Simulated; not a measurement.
# CsPbBr3 (Pm-3m): the gap under strain at three levels, part 4 of 4

Aim: how the gap of CsPbBr3 (Pm-3m) follows strain, by a semilocal functional, a hybrid and G0W0.

A semilocal functional, HSE06 and G0W0, plane waves, PAW. Known limits of the many-body steps: not at the basis limit; no spin-orbit coupling.

So far. Step 21 (Biaxial in xy +1.5 %: HSE06): The gap stands +0.69 eV against PBE. Step 23 (Uniaxial along x -1.5 %: PBE): The gap is direct, at (0.500, 0.500, 0.500).

**24. Uniaxial along x -1.5 %: G0W0**

This step: G0W0 on PBE, plane waves, PAW; PAW set soft_1.

The input, input.yaml:

```yaml
crystal:
  lattice:
    - [5.8594013577, 0.0, 0.0]
    - [0.0, 5.94863082, 0.0]
    - [0.0, 0.0, 5.94863082]
  atoms:
    - { symbol: Cs, position: [0.0, 0.0, 0.0] }
    - { symbol: Pb, position: [0.5, 0.5, 0.5] }
    - { symbol: Br, position: [0.5, 0.5, 0.0] }
    - { symbol: Br, position: [0.5, 0.0, 0.5] }
    - { symbol: Br, position: [0.0, 0.5, 0.5] }
kpoints:
  mp_grid: { grid: [4, 4, 4] }
hamiltonian:
  xc: pbe
  pseudopotentials: { kind: paw, paw: { folder: soft_1 } }
scf:
  occupations: { method: fixed }
gw:
  n_empty_bands: 791
  ecut_chi: 140
  qp_bands: [v2, c2]
  qp_kpoints: band_edges
  screening: { model: contour_deformation }
```

Launch:

```console
> dft run input.yaml --threads 3 --pin off --max-ram 92160MiB --backend cuda --events-out ev --progress --plain --runs-dir out --devices 1 --max-vram 13GiB
```

Numbers of over 12 decimals in the logs are rounded to 6 here.

The program printed:

```text
GPUs: using 1 of 1 available (devices: 1).
[...]
GPU FFT provider: cuFFT
GPU libraries: cuBLAS 13.8.2, cuFFT 12.4.0, cuSOLVER 12.3.4
Crystal: 5 atoms, lattice volume = 207.342 Å³
Basis set: ecut = 420 eV, 4019 PW (Γ)
Bands: 27, of which v1, the nominal top of the filled ones, is band 22 counted from 1 (21 counted from 0)
Symmetry: 16 space group operations
[...]
k-points: 18 of 64
[...]
11    24      5.4184    -8.5020    -3.3132   -12.1036  0.7870     5.7083     5.7067  root
[...]
17    21      1.9997   -19.5520     2.5704   -15.7471  0.7410     0.7107     0.7652  root
    17    22      3.5379   -19.1718     0.7044   -17.6552  0.7714     2.7115     2.7257  root
    17    23      5.1325    -8.0091    -3.2815   -11.5645  0.7910     5.4076     5.4062  root
    17    24      5.1325    -8.0091    -3.2815   -11.5645  0.7910     5.4076     5.4062  root
[key lines of the parts left out:]
SCF converged after 8 iterations
Free energy (F): -25935.822274 eV
Fermi energy:    3.537917 eV
```

It took 50 s on 1 × NVIDIA H100 80GB HBM3 (shared by 6 runs) with 3 threads of AMD EPYC 7R13 (Zen 3), shared host; peak memory 4 GiB.

Numbers from this step:

```yaml
bands_summed: 813
rpa_eps_infinity_on_this_mesh_eigenvalues: 5.316, 5.316, 5.511
plane_waves_in_the_screening_matrix: 751
g0w0_gap_on_the_mesh: 2.680 eV
k_of_the_valence_top: -0.5, -0.5, -0.5
k_of_the_conduction_bottom: -0.5, -0.5, -0.5
starting_gap_on_the_mesh: 1.595 eV
least_direct_g0w0_gap_on_the_computed_points: 2.680 eV
```

The gap on the mesh goes from 1.59 eV to 2.68 eV, a correction of +1.09 eV. Between the two edge states, bare exchange in place of the xc potential would open the gap by 5.07 eV, and correlation takes back 3.99 eV.

**25. Uniaxial along x -1.5 %: HSE06**

This step: DFT, HSE06, plane waves, PAW; PAW set soft_1.

The input, input.yaml:

```yaml
crystal:
  lattice:
    - [5.8594013577, 0.0, 0.0]
    - [0.0, 5.94863082, 0.0]
    - [0.0, 0.0, 5.94863082]
  atoms:
    - { symbol: Cs, position: [0.0, 0.0, 0.0] }
    - { symbol: Pb, position: [0.5, 0.5, 0.5] }
    - { symbol: Br, position: [0.5, 0.5, 0.0] }
    - { symbol: Br, position: [0.5, 0.0, 0.5] }
    - { symbol: Br, position: [0.0, 0.5, 0.5] }
kpoints:
  mp_grid: { grid: [2, 2, 2] }
  band_path:
    path: [[0.0, 0.0, 0.0], [0.0, 0.5, 0.0], [0.5, 0.5, 0.0], [0.5, 0.5, 0.5]]
    npoints: 1
hamiltonian:
  xc: hse06
  pseudopotentials: { kind: paw, paw: { folder: soft_1 } }
scf:
  occupations: { method: fixed }
  n_extra_bands: 5
output:
  eigenvalues: true
  write_density: true
  write_potential: true
  elf: true
  volumetric_format: npy
```

The program printed:

```text
[...]
GPUs: using 1 of 1 available (devices: 1).
[...]
GPU FFT provider: cuFFT
GPU libraries: cuBLAS 13.8.2, cuFFT 12.4.0, cuSOLVER 12.3.4
Crystal: 5 atoms, lattice volume = 207.342 Å³
Basis set: ecut = 420 eV, 4019 PW (Γ)
Bands: 27, of which v1, the nominal top of the filled ones, is band 22 counted from 1 (21 counted from 0)
Symmetry: 16 space group operations
[...]
k-points: 6 of 8
[...]
E sigma→0 (E₀):  -25949.471957 eV
Fermi energy:    3.054895 eV
[...]
--- Band table (eV; the first three rows and the last of 6) ---
  k-point 0: bands = [... 18 lower, 0.7297, 0.8478, 0.8516, 0.8516, 6.9534, 8.0837, 8.1193, 8.8312, ... 1 higher]
  k-point 1: bands = [... 18 lower, 0.5967, 0.7365, 0.7421, 1.4871, 6.3876, 8.4102, 9.0016, 9.1131, ... 1 higher]
  k-point 2: bands = [... 18 lower, 0.5140, 0.6053, 1.2040, 2.2445, 5.9088, 5.9088, 8.9788, 9.2238, ... 1 higher]
  k-point 5: bands = [... 18 lower, 1.2159, 1.2300, 1.2300, 3.0549, 5.3236, 5.3236, 5.4333, 8.4775, ... 1 higher]
[key lines of the parts left out:]
Free energy (F): -25949.471957 eV
```

Wall time 11 s (1 × NVIDIA H100 80GB HBM3 (shared by 6 runs) with 3 threads); peak memory 1.1 GiB.

This step gave:

```yaml
gap: 2.269 eV
valence_top_at: R
conduction_bottom_at: R
least_direct_gap: 2.269 eV
```

The gap stands +0.67 eV against PBE.

**26. Gaps under strain**

Gaps in eV; G0W0 is the start's gap plus the shift on one mesh and one count of bands for all cells.

```tsv
strain	PBE	G0W0@PBE	HSE06	change, PBE	change, G0W0@PBE	change, HSE06
unstrained	1.69	2.80	2.37	-	-	-
hydrostatic +3.0 %	1.97	3.17	2.67	+0.280	+0.377	+0.302
hydrostatic +4.0 %	2.04	3.27	2.75	+0.352	+0.474	+0.380
uniaxial along z +2.0 %	1.67	2.80	2.35	−0.014	+0.001	−0.015
biaxial in xy +1.5 %	1.76	2.90	2.45	+0.071	+0.103	+0.077
uniaxial along x -1.5 %	1.59	2.68	2.27	−0.094	−0.117	−0.100
```

**27. Outcome**

```yaml
unstrained: PBE 1.69, G0W0@PBE 2.80, HSE06 2.37 eV
hydrostatic_plus_3p0: PBE 1.97, G0W0@PBE 3.17, HSE06 2.67 eV
hydrostatic_plus_4p0: PBE 2.04, G0W0@PBE 3.27, HSE06 2.75 eV
uniaxial_along_z_plus_2p0: PBE 1.67, G0W0@PBE 2.80, HSE06 2.35 eV
biaxial_in_xy_plus_1p5: PBE 1.76, G0W0@PBE 2.90, HSE06 2.45 eV
uniaxial_along_x_minus_1p5: PBE 1.59, G0W0@PBE 2.68, HSE06 2.27 eV
```

Hydrostatic +3.0 %: the G0W0@PBE gap changes by +0.38 eV. Hydrostatic +4.0 %: the G0W0@PBE gap changes by +0.47 eV. Uniaxial along z +2.0 %: the G0W0@PBE gap changes by under 0.03 eV, which these settings can't resolve. Biaxial in xy +1.5 %: the G0W0@PBE gap changes by +0.10 eV. The slope for hydrostatic strain is +0.119 eV for each per cent, between unstrained and hydrostatic +4.0 %. The slope for biaxial xy strain is +0.069 eV for each per cent, between unstrained and biaxial in xy +1.5 %. The slope for uniaxial x strain is +0.078 eV for each per cent, between uniaxial along x -1.5 % and unstrained. PBE misses the unstrained G0W0@PBE gap by −1.11 eV but its changes by 0.122 eV at most. HSE06 misses the unstrained G0W0@PBE gap by −0.43 eV but its changes by 0.094 eV at most. Levels are read on the mesh, at the zone's corners and at the band edges found on the unstrained path, so a valley that moves off them is missed. The count of screening plane waves jumps between cells, which leaves noise of a few hundredths of an eV in G0W0. Where an edge is built on 6p states of lead, bismuth or thallium, scalar-relativistic gaps usually stand too wide, by a few tenths to over one eV. This is the ideal cubic cell; many perovskites, halides above all, are cubic only on average, and local tilts or off-centring can widen the gap. The many-body steps are scalar-relativistic: spin-orbit coupling is not in them.

[Paths, hosts, dates, memory and timing lines, banners, echoed tables and standing remarks are left out of the program output.]

[Logs are printed without paths, hosts, clocks, repeated set-up lines and the standing remarks that a program may print on its own settings, such as how far it seeks lower states.]

[Runs of the session that timed out or met a known fault of the program may be left out.]

[Cells called generated may have been cut or substituted from an entry of the Crystallography Open Database or the Materials Project.]

[Hosts, paths, dates, database ids (printed as entryN), source tags and the programs' standing remarks are cut or masked in the printed files.]
